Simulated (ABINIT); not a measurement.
# GeS (Pnma): a self-consistent loop beyond G0W0, cycle by cycle

Aim: iterate the self-energy on GeS (Pnma) and follow the gap from cycle to cycle.

Calculated with ABINIT 10.8.3; PBE and many-body steps on it, plane waves.

**Experimental background.**

- Gap 1.78 eV: optical gap: neutral exciton X, direct transition at Gamma, polarized along armchair; exciton binding not added; photoluminescence and reflectance contrast; 5 K; bulk crystal (“Anisotropic Optical and Vibrational Properties of GeS”, 2021, pmc:8624986).

- Gap 1.778 eV: optical gap: free neutral exciton (X) energy extrapolated to 0 K, armchair polarized, from PL; temperature-dependent photoluminescence, O'Donnell fit; 0 K; bulk crystal (about 50 nm thick flake encapsulated in h-BN) (“Optical properties of orthorhombic germanium sulfide: Unveiling the Anisotropic Nature of Wannier Exciton”, 2023, arxiv:2305.00174).

This is a report of a sequence of runs, with most program output left out.

**1. Set-up**

It takes space group Pnma (No. 62, orthorhombic). Conventional cell: a = 10.481 Å, b = 3.646 Å, c = 4.299 Å, α = 90.00°, β = 90.00°, γ = 90.00°. Nearest to Ge lie 3 S at 2.44 to 2.45 Å. Nearest to S lie 3 Ge at 2.44 to 2.45 Å. Farther neighbours and most contacts between anions are not listed.

The cell and positions come from the Crystallography Open Database and are kept as given unless a step says otherwise.

**2. Empty states on the mesh, 1×4×4 mesh, 180 bands**

This step: ABINIT 10.8.3; DFT, PBE, plane waves, norm-conserving pseudopotentials.

The sums over transitions need many empty states on a uniform mesh; this step solves for them.

run.abi

```
acell 3*1.0 Angstrom
rprim 
  10.481000000000 0.000000000000 0.000000000000
  0.000000000000 3.646000000000 0.000000000000
  0.000000000000 0.000000000000 4.299000000000
ntypat 2
znucl 32 16
natom 8
typat 1 1 1 1 2 2 2 2
xred 
  0.122100000000 0.250000000000 0.127700000000
  0.377900000000 0.750000000000 0.627700000000
  0.622100000000 0.250000000000 0.372300000000
  0.877900000000 0.750000000000 0.872300000000
  0.849500000000 0.250000000000 0.502300000000
  0.650500000000 0.750000000000 0.002300000000
  0.349500000000 0.250000000000 0.997700000000
  0.150500000000 0.750000000000 0.497700000000
pp_dirpath "pseudos"
pseudos "Ge.upf, S.upf"
ecut 56
ngkpt 1 4 4
nshiftk 1
shiftk 0 0 0
kptopt 1
chksymbreak 0
iscf -2
irdden 1
istwfk *1
nband 180
nbdbuf 16
tolwfr 1e-09
nstep 60
prtvol 0
indata_prefix "in"
outdata_prefix "out"
tmpdata_prefix "tmp"
```

Run with:

```
> OMP_NUM_THREADS=1 mpirun -n 9 abinit run.abi > log
```

It took 7.1 min on 9 MPI ranks of Arm Neoverse N1, shared host; peak memory 1.6 GiB; 64 min of CPU time.

This step gave:

```
gap                                                           : 1.130 eV
k of the valence top                                          : 0, 0, 0
k of the conduction bottom                                    : 0, 0, 0
least direct gap                                              : 1.130 eV
k points computed                                             : 9
lowest point of the top converged band, above the valence top : 34.99 eV
```

On this mesh the gap is 1.130 eV.

The density comes from a self-consistent run that is not shown.

**3. Screening, 1×4×4 mesh, 164 bands, screening to 106.1 eV**

The RPA dielectric matrix is built and inverted for each q.

This step: RPA screening on PBE, plane waves, norm-conserving pseudopotentials.

Changes to run.abi since step 2:

```diff
@@ -26,10 +26,11 @@
 chksymbreak 0
-iscf -2
-irdden 1
 istwfk *1
-nband 180
-nbdbuf 16
-tolwfr 1e-09
-nstep 60
-prtvol 0
+occopt 1
+irdwfk 1
+optdriver 3
+nband 164
+ecuteps 3.9
+inclvkb 2
+awtr 1
+symchi 1
 indata_prefix "in"
```

Run with:

```
> OMP_NUM_THREADS=1 mpirun -n 16 abinit run.abi > log
```

Wall time 7.4 min (16 MPI ranks); peak memory 20 GiB.

This step gave:

* ε∞ with local fields, on this mesh, along the program's q direction: 11.83
* the same without local fields: 13.67
* plasma frequency: 30.66 eV
* plane waves in the screening matrix: 393

Local fields lower ε∞ by 13 %. On a Γ-centred mesh this coarse the value itself is usually too large, while a short band sum pulls it down.

**4. G0W0**

The self-energy is evaluated for the states that the input lists, and the levels follow from it, in one-shot runs by the linearised quasiparticle equation.

This step: G0W0 on PBE, plane waves, norm-conserving pseudopotentials.

Changes to run.abi since step 3:

```diff
@@ -29,8 +29,15 @@
 irdwfk 1
-optdriver 3
+optdriver 4
 nband 164
+gwcalctyp 0
+ecutsigx 56
+symsigma 1
+nkptgw 1
+kptgw 
+  0.0000000000 0.0000000000 0.0000000000
+bdgw 
+  55 58
 ecuteps 3.9
-inclvkb 2
-awtr 1
-symchi 1
+irdscr 1
+ppmodel 1
 indata_prefix "in"
```

The job ended after 20 s (16 MPI ranks; peak memory 7.9 GiB; 5.2 min of CPU time).

This step gave:

| Property | Result |
| --- | --- |
| G0W0 gap on the points computed | 1.674 eV |
| starting gap on the mesh | 1.130 eV |
| k of the valence top | 0, 0, 0 |
| k of the conduction bottom | 0, 0, 0 |
| Z at the valence top | 0.777 |
| Z at the conduction bottom | 0.795 |
| least direct G0W0 gap on the computed points | 1.674 eV |

The gap on the mesh goes from 1.13 eV to 1.67 eV, a correction of +0.54 eV.

**5. evGW0, cycle 1**

This step: evGW0 on PBE, plane waves, norm-conserving pseudopotentials.

Changes to run.abi since step 4:

```diff
@@ -31,10 +31,26 @@
 nband 164
-gwcalctyp 0
+gwcalctyp 10
 ecutsigx 56
 symsigma 1
-nkptgw 1
+nkptgw 9
 kptgw 
   0.0000000000 0.0000000000 0.0000000000
+  0.0000000000 0.2500000000 0.0000000000
+  0.0000000000 0.5000000000 0.0000000000
+  0.0000000000 0.0000000000 0.2500000000
+  0.0000000000 0.2500000000 0.2500000000
+  0.0000000000 0.5000000000 0.2500000000
+  0.0000000000 0.0000000000 0.5000000000
+  0.0000000000 0.2500000000 0.5000000000
+  0.0000000000 0.5000000000 0.5000000000
 bdgw 
-  55 58
+  41 64
+  41 64
+  41 64
+  41 64
+  41 64
+  41 64
+  41 64
+  41 64
+  41 64
 ecuteps 3.9
```

Elapsed: 9.4 min, on 16 MPI ranks; peak memory 33 GiB; 2.5 h of CPU time.

Numbers from this step:

- quasiparticle gap on the mesh: 1.815 eV
- gap of the density functional on the mesh: 1.130 eV
- k of the valence top: 0, 0, 0
- k of the conduction bottom: 0, 0, 0
- Z at the valence top: 0.777
- Z at the conduction bottom: 0.795
- least direct quasiparticle gap on the computed points: 1.815 eV

Against G0W0 in ABINIT (1×4×4 mesh, 164 bands, screening to 106.1 eV, Godby-Needs plasmon pole), the gap moves by +0.141 eV. This first cycle still uses the starting levels; it takes the full correction, at all points of the mesh, and its linearised value is 1.674 eV.

**6. evGW0, cycle 2**

The corrected levels of the last cycle go back in.

Changes to run.abi since step 5:

```diff
@@ -58,2 +58,3 @@
 ppmodel 1
+irdqps 1
 indata_prefix "in"
```

Elapsed: 9.2 min, on 16 MPI ranks; peak memory 33 GiB.

Numbers from this step:

```
quasiparticle gap on the mesh                         : 1.736 eV
gap of the density functional on the mesh             : 1.130 eV
k of the valence top                                  : 0, 0, 0
k of the conduction bottom                            : 0, 0, 0
least direct quasiparticle gap on the computed points : 1.736 eV
```

Against the cycle before, the gap moves by −0.079 eV.

**7. evGW0, cycle 3**

run.abi is that of step 6.

Run time: 9.5 min. Hardware: 16 MPI ranks; peak memory 33 GiB.

Numbers from this step:

* quasiparticle gap on the mesh: 1.743 eV
* gap of the density functional on the mesh: 1.130 eV
* k of the valence top: 0, 0, 0
* k of the conduction bottom: 0, 0, 0
* least direct quasiparticle gap on the computed points: 1.743 eV

Against the cycle before, the gap moves by +0.007 eV.

**8. Screening, 1×4×4 mesh, 164 bands, screening to 106.1 eV**

This step: RPA screening on PBE, plane waves, norm-conserving pseudopotentials.

run.abi

```
acell 3*1.0 Angstrom
rprim 
  10.481000000000 0.000000000000 0.000000000000
  0.000000000000 3.646000000000 0.000000000000
  0.000000000000 0.000000000000 4.299000000000
ntypat 2
znucl 32 16
natom 8
typat 1 1 1 1 2 2 2 2
xred 
  0.122100000000 0.250000000000 0.127700000000
  0.377900000000 0.750000000000 0.627700000000
  0.622100000000 0.250000000000 0.372300000000
  0.877900000000 0.750000000000 0.872300000000
  0.849500000000 0.250000000000 0.502300000000
  0.650500000000 0.750000000000 0.002300000000
  0.349500000000 0.250000000000 0.997700000000
  0.150500000000 0.750000000000 0.497700000000
pp_dirpath "pseudos"
pseudos "Ge.upf, S.upf"
ecut 56
ngkpt 1 4 4
nshiftk 1
shiftk 0 0 0
kptopt 1
chksymbreak 0
istwfk *1
occopt 1
irdwfk 1
optdriver 3
nband 164
ecuteps 3.9
inclvkb 2
awtr 1
symchi 1
gwcalctyp 10
mbpt_sciss 0.668 eV
nqptdm 1
qptdm 
  0 0 0
indata_prefix "in"
outdata_prefix "out"
tmpdata_prefix "tmp"
```

Run time: 3.3 min. Hardware: 16 MPI ranks; peak memory 20 GiB.

This step gave:

```yaml
eps_infinity_with_local_fields_on_this_mesh_along_the_program_s_q_direction: 10.19
the_same_without_local_fields: 11.64
plasma_frequency: 30.66 eV
plane_waves_in_the_screening_matrix: 393
```

This screening uses the functional's bands under a rigid shift, the mean opening of the cycle before.

**9. Screening, 1×4×4 mesh, 164 bands, screening to 106.1 eV**

This step: RPA screening on PBE from quasiparticle energies, plane waves, norm-conserving pseudopotentials.

Changes to run.abi since step 8:

```diff
@@ -35,7 +35,14 @@
 symchi 1
+irdqps 1
 gwcalctyp 10
-mbpt_sciss 0.668 eV
-nqptdm 1
+nqptdm 8
 qptdm 
-  0 0 0
+  0.0000000000 0.2500000000 0.0000000000
+  0.0000000000 0.5000000000 0.0000000000
+  0.0000000000 0.0000000000 0.2500000000
+  0.0000000000 0.2500000000 0.2500000000
+  0.0000000000 0.5000000000 0.2500000000
+  0.0000000000 0.0000000000 0.5000000000
+  0.0000000000 0.2500000000 0.5000000000
+  0.0000000000 0.5000000000 0.5000000000
 indata_prefix "in"
```

mrgscr.stdin

```
2
merged
q0_SCR
out_SCR
1
```

Run with:

```
> OMP_NUM_THREADS=1 mpirun -n 16 abinit run.abi > log; mrgscr < mrgscr.stdin
```

Run time: 3.7 min. Hardware: 16 MPI ranks; peak memory 18 GiB; 60 min of CPU time.

Numbers from this step:

```
plasma frequency                    : 30.66 eV
plane waves in the screening matrix : 393
```

This screening reads the quasiparticle levels of the cycle before.

**10. evGW, cycle 1**

This step: evGW on PBE, plane waves, norm-conserving pseudopotentials.

Changes to run.abi since step 9:

```diff
@@ -29,12 +29,10 @@
 irdwfk 1
-optdriver 3
+optdriver 4
 nband 164
-ecuteps 3.9
-inclvkb 2
-awtr 1
-symchi 1
-irdqps 1
 gwcalctyp 10
-nqptdm 8
-qptdm 
+ecutsigx 56
+symsigma 1
+nkptgw 9
+kptgw 
+  0.0000000000 0.0000000000 0.0000000000
   0.0000000000 0.2500000000 0.0000000000
@@ -47,2 +45,16 @@
   0.0000000000 0.5000000000 0.5000000000
+bdgw 
+  41 64
+  41 64
+  41 64
+  41 64
+  41 64
+  41 64
+  41 64
+  41 64
+  41 64
+ecuteps 3.9
+irdscr 1
+ppmodel 1
+irdqps 1
 indata_prefix "in"
```

Run with:

```
> OMP_NUM_THREADS=1 mpirun -n 16 abinit run.abi > log
```

The job ended after 10 min (16 MPI ranks; peak memory 33 GiB; 2.7 h of CPU time).

Numbers from this step:

```
quasiparticle gap on the mesh                         : 1.838 eV
gap of the density functional on the mesh             : 1.130 eV
k of the valence top                                  : 0, 0, 0
k of the conduction bottom                            : 0, 0, 0
least direct quasiparticle gap on the computed points : 1.838 eV
```

Against G0W0 in ABINIT (1×4×4 mesh, 164 bands, screening to 106.1 eV, Godby-Needs plasmon pole), the gap moves by +0.164 eV.

**11. Screening, 1×4×4 mesh, 164 bands, screening to 106.1 eV**

This step: RPA screening on PBE, plane waves, norm-conserving pseudopotentials.

run.abi

```
acell 3*1.0 Angstrom
rprim 
  10.481000000000 0.000000000000 0.000000000000
  0.000000000000 3.646000000000 0.000000000000
  0.000000000000 0.000000000000 4.299000000000
ntypat 2
znucl 32 16
natom 8
typat 1 1 1 1 2 2 2 2
xred 
  0.122100000000 0.250000000000 0.127700000000
  0.377900000000 0.750000000000 0.627700000000
  0.622100000000 0.250000000000 0.372300000000
  0.877900000000 0.750000000000 0.872300000000
  0.849500000000 0.250000000000 0.502300000000
  0.650500000000 0.750000000000 0.002300000000
  0.349500000000 0.250000000000 0.997700000000
  0.150500000000 0.750000000000 0.497700000000
pp_dirpath "pseudos"
pseudos "Ge.upf, S.upf"
ecut 56
ngkpt 1 4 4
nshiftk 1
shiftk 0 0 0
kptopt 1
chksymbreak 0
istwfk *1
occopt 1
irdwfk 1
optdriver 3
nband 164
ecuteps 3.9
inclvkb 2
awtr 1
symchi 1
gwcalctyp 10
mbpt_sciss 0.766 eV
nqptdm 1
qptdm 
  0 0 0
indata_prefix "in"
outdata_prefix "out"
tmpdata_prefix "tmp"
```

The job ended after 3.2 min (16 MPI ranks; peak memory 20 GiB).

Numbers from this step:

| Quantity | Value |
| --- | --- |
| ε∞ with local fields, on this mesh, along the program's q direction | 10.00 |
| the same without local fields | 11.40 |
| plasma frequency | 30.66 eV |
| plane waves in the screening matrix | 393 |

This screening uses the functional's bands under a rigid shift, the mean opening of the cycle before.

**12. Screening, 1×4×4 mesh, 164 bands, screening to 106.1 eV**

This step: RPA screening on PBE from quasiparticle energies, plane waves, norm-conserving pseudopotentials.

Changes to run.abi since step 11:

```diff
@@ -35,7 +35,14 @@
 symchi 1
+irdqps 1
 gwcalctyp 10
-mbpt_sciss 0.766 eV
-nqptdm 1
+nqptdm 8
 qptdm 
-  0 0 0
+  0.0000000000 0.2500000000 0.0000000000
+  0.0000000000 0.5000000000 0.0000000000
+  0.0000000000 0.0000000000 0.2500000000
+  0.0000000000 0.2500000000 0.2500000000
+  0.0000000000 0.5000000000 0.2500000000
+  0.0000000000 0.0000000000 0.5000000000
+  0.0000000000 0.2500000000 0.5000000000
+  0.0000000000 0.5000000000 0.5000000000
 indata_prefix "in"
```

mrgscr.stdin is that of step 9.

Run with:

```
> OMP_NUM_THREADS=1 mpirun -n 16 abinit run.abi > log; mrgscr < mrgscr.stdin
```

Wall time 3.8 min (16 MPI ranks); peak memory 18 GiB; 60 min of CPU time.

This step gave:

- plasma frequency: 30.66 eV
- plane waves in the screening matrix: 393

This screening reads the quasiparticle levels of the cycle before.

**13. evGW, cycle 2**

This step: evGW on PBE, plane waves, norm-conserving pseudopotentials.

Changes to run.abi since step 12:

```diff
@@ -29,12 +29,10 @@
 irdwfk 1
-optdriver 3
+optdriver 4
 nband 164
-ecuteps 3.9
-inclvkb 2
-awtr 1
-symchi 1
-irdqps 1
 gwcalctyp 10
-nqptdm 8
-qptdm 
+ecutsigx 56
+symsigma 1
+nkptgw 9
+kptgw 
+  0.0000000000 0.0000000000 0.0000000000
   0.0000000000 0.2500000000 0.0000000000
@@ -47,2 +45,16 @@
   0.0000000000 0.5000000000 0.5000000000
+bdgw 
+  41 64
+  41 64
+  41 64
+  41 64
+  41 64
+  41 64
+  41 64
+  41 64
+  41 64
+ecuteps 3.9
+irdscr 1
+ppmodel 1
+irdqps 1
 indata_prefix "in"
```

Run with:

```
> OMP_NUM_THREADS=1 mpirun -n 16 abinit run.abi > log
```

It took 9.8 min on 16 MPI ranks; peak memory 33 GiB.

Numbers from this step:

| Quantity | Value |
| --- | --- |
| quasiparticle gap on the mesh | 1.842 eV |
| gap of the density functional on the mesh | 1.130 eV |
| k of the valence top | 0, 0, 0 |
| k of the conduction bottom | 0, 0, 0 |
| least direct quasiparticle gap on the computed points | 1.842 eV |

Against the cycle before, the gap moves by +0.004 eV.

**14. Side by side**

Times are wall times on 16 MPI ranks of Arm Neoverse N1, shared host, good to a factor of about two. A run's time includes the screening step that it read.

```tsv
run	mesh	bands	screening cutoff (eV)	DFT gap (eV)	gap on the mesh (eV)	direct (eV)	ε∞ used	time
G0W0	1×4×4	164	106.1	1.130	1.674	1.674	11.83	7.7 min
evGW0, cycle 1	1×4×4	164	106.1	1.130	1.815	1.815	11.83	17 min
evGW0, cycle 2	1×4×4	164	106.1	1.130	1.736	1.736	11.83	17 min
evGW0, cycle 3	1×4×4	164	106.1	1.130	1.743	1.743	11.83	17 min
evGW, cycle 1	1×4×4	164	106.1	1.130	1.838	1.838	10.19	17 min
evGW, cycle 2	1×4×4	164	106.1	1.130	1.842	1.842	10.00	17 min
```

**15. Results**

| Property | Result |
| --- | --- |
| G0W0 | 1.674 eV |
| evGW0, cycle 1 | 1.815 eV |
| evGW0, cycle 2 | 1.736 eV |
| evGW0, cycle 3 | 1.743 eV |
| evGW, cycle 1 | 1.838 eV |
| evGW, cycle 2 | 1.842 eV |
| known limits | not at the basis limit; no spin-orbit coupling; coarse k mesh |

**Reading.** Only the bands that the input lists are updated; the others, empty or deep, keep the functional's energies or take a rigid shift. The evGW loop starts from the last levels of evGW0, so its cycles and time come on top of those. evGW0 ends at 1.74 eV, +0.07 eV from G0W0, after 3 cycles that took 28 min beside the first screening; the last moved the gap by 0.007 eV. evGW ends at 1.84 eV, +0.17 eV from G0W0, after 2 cycles that took 34 min beside the first screening; the last moved the gap by 0.004 eV. The first cycle of evGW0 takes the full correction, without the factor Z, so it overshoots the one-shot value. Against experiment, by evGW, cycle 2: the direct gap of 1.84 eV lies +0.06 eV from the measured 1.78 eV (exciton, 5 K, 2021); the direct gap of 1.84 eV lies +0.06 eV from the measured 1.778 eV (exciton, 0 K, encapsulated, 2023). An exciton line or allowed optical edge lies below the quasiparticle gap by the binding energy; a forbidden edge can push the onset above it. These are gaps on the mesh, at modest bands and cutoff. The calculation has static nuclei and no excitons; a measured gap holds zero-point and thermal motion, which mostly lowers it. Bands and cutoff are finite, so the gap is not at the basis limit. The miss can reach some tenths of an eV and take either sign; the mesh is an error of its own. The 1×4×4 mesh is coarse for this cell, which bears on the long-range parts of exchange and screening. In the updated screening the q = 0 part is built from Kohn-Sham bands under a rigid shift, the other q from the quasiparticle levels. The many-body steps are scalar-relativistic: spin-orbit coupling is not in them.

[Paths, hosts, dates, memory and timing lines, banners, echoed tables and standing remarks are left out of the program output.]

[Logs are printed without paths, hosts, clocks, repeated set-up lines and the standing remarks that a program may print on its own settings, such as how far it seeks lower states.]

[Runs of the session that timed out or met a known fault of the program may be left out.]

[Hosts, paths, dates, database ids (printed as entryN), source tags and the programs' standing remarks are cut or masked in the printed files.]

[G0W0 gaps are taken among the corrected bands and points alone; a level outside them can change the order at an edge.]

[Where the unnamed code stands beside ABINIT at settings called matched, ABINIT's density can come from a denser mesh and the files from another edition; pairs whose starting gaps differed by over 0.03 eV were left out, so agreement reads better than it is.]
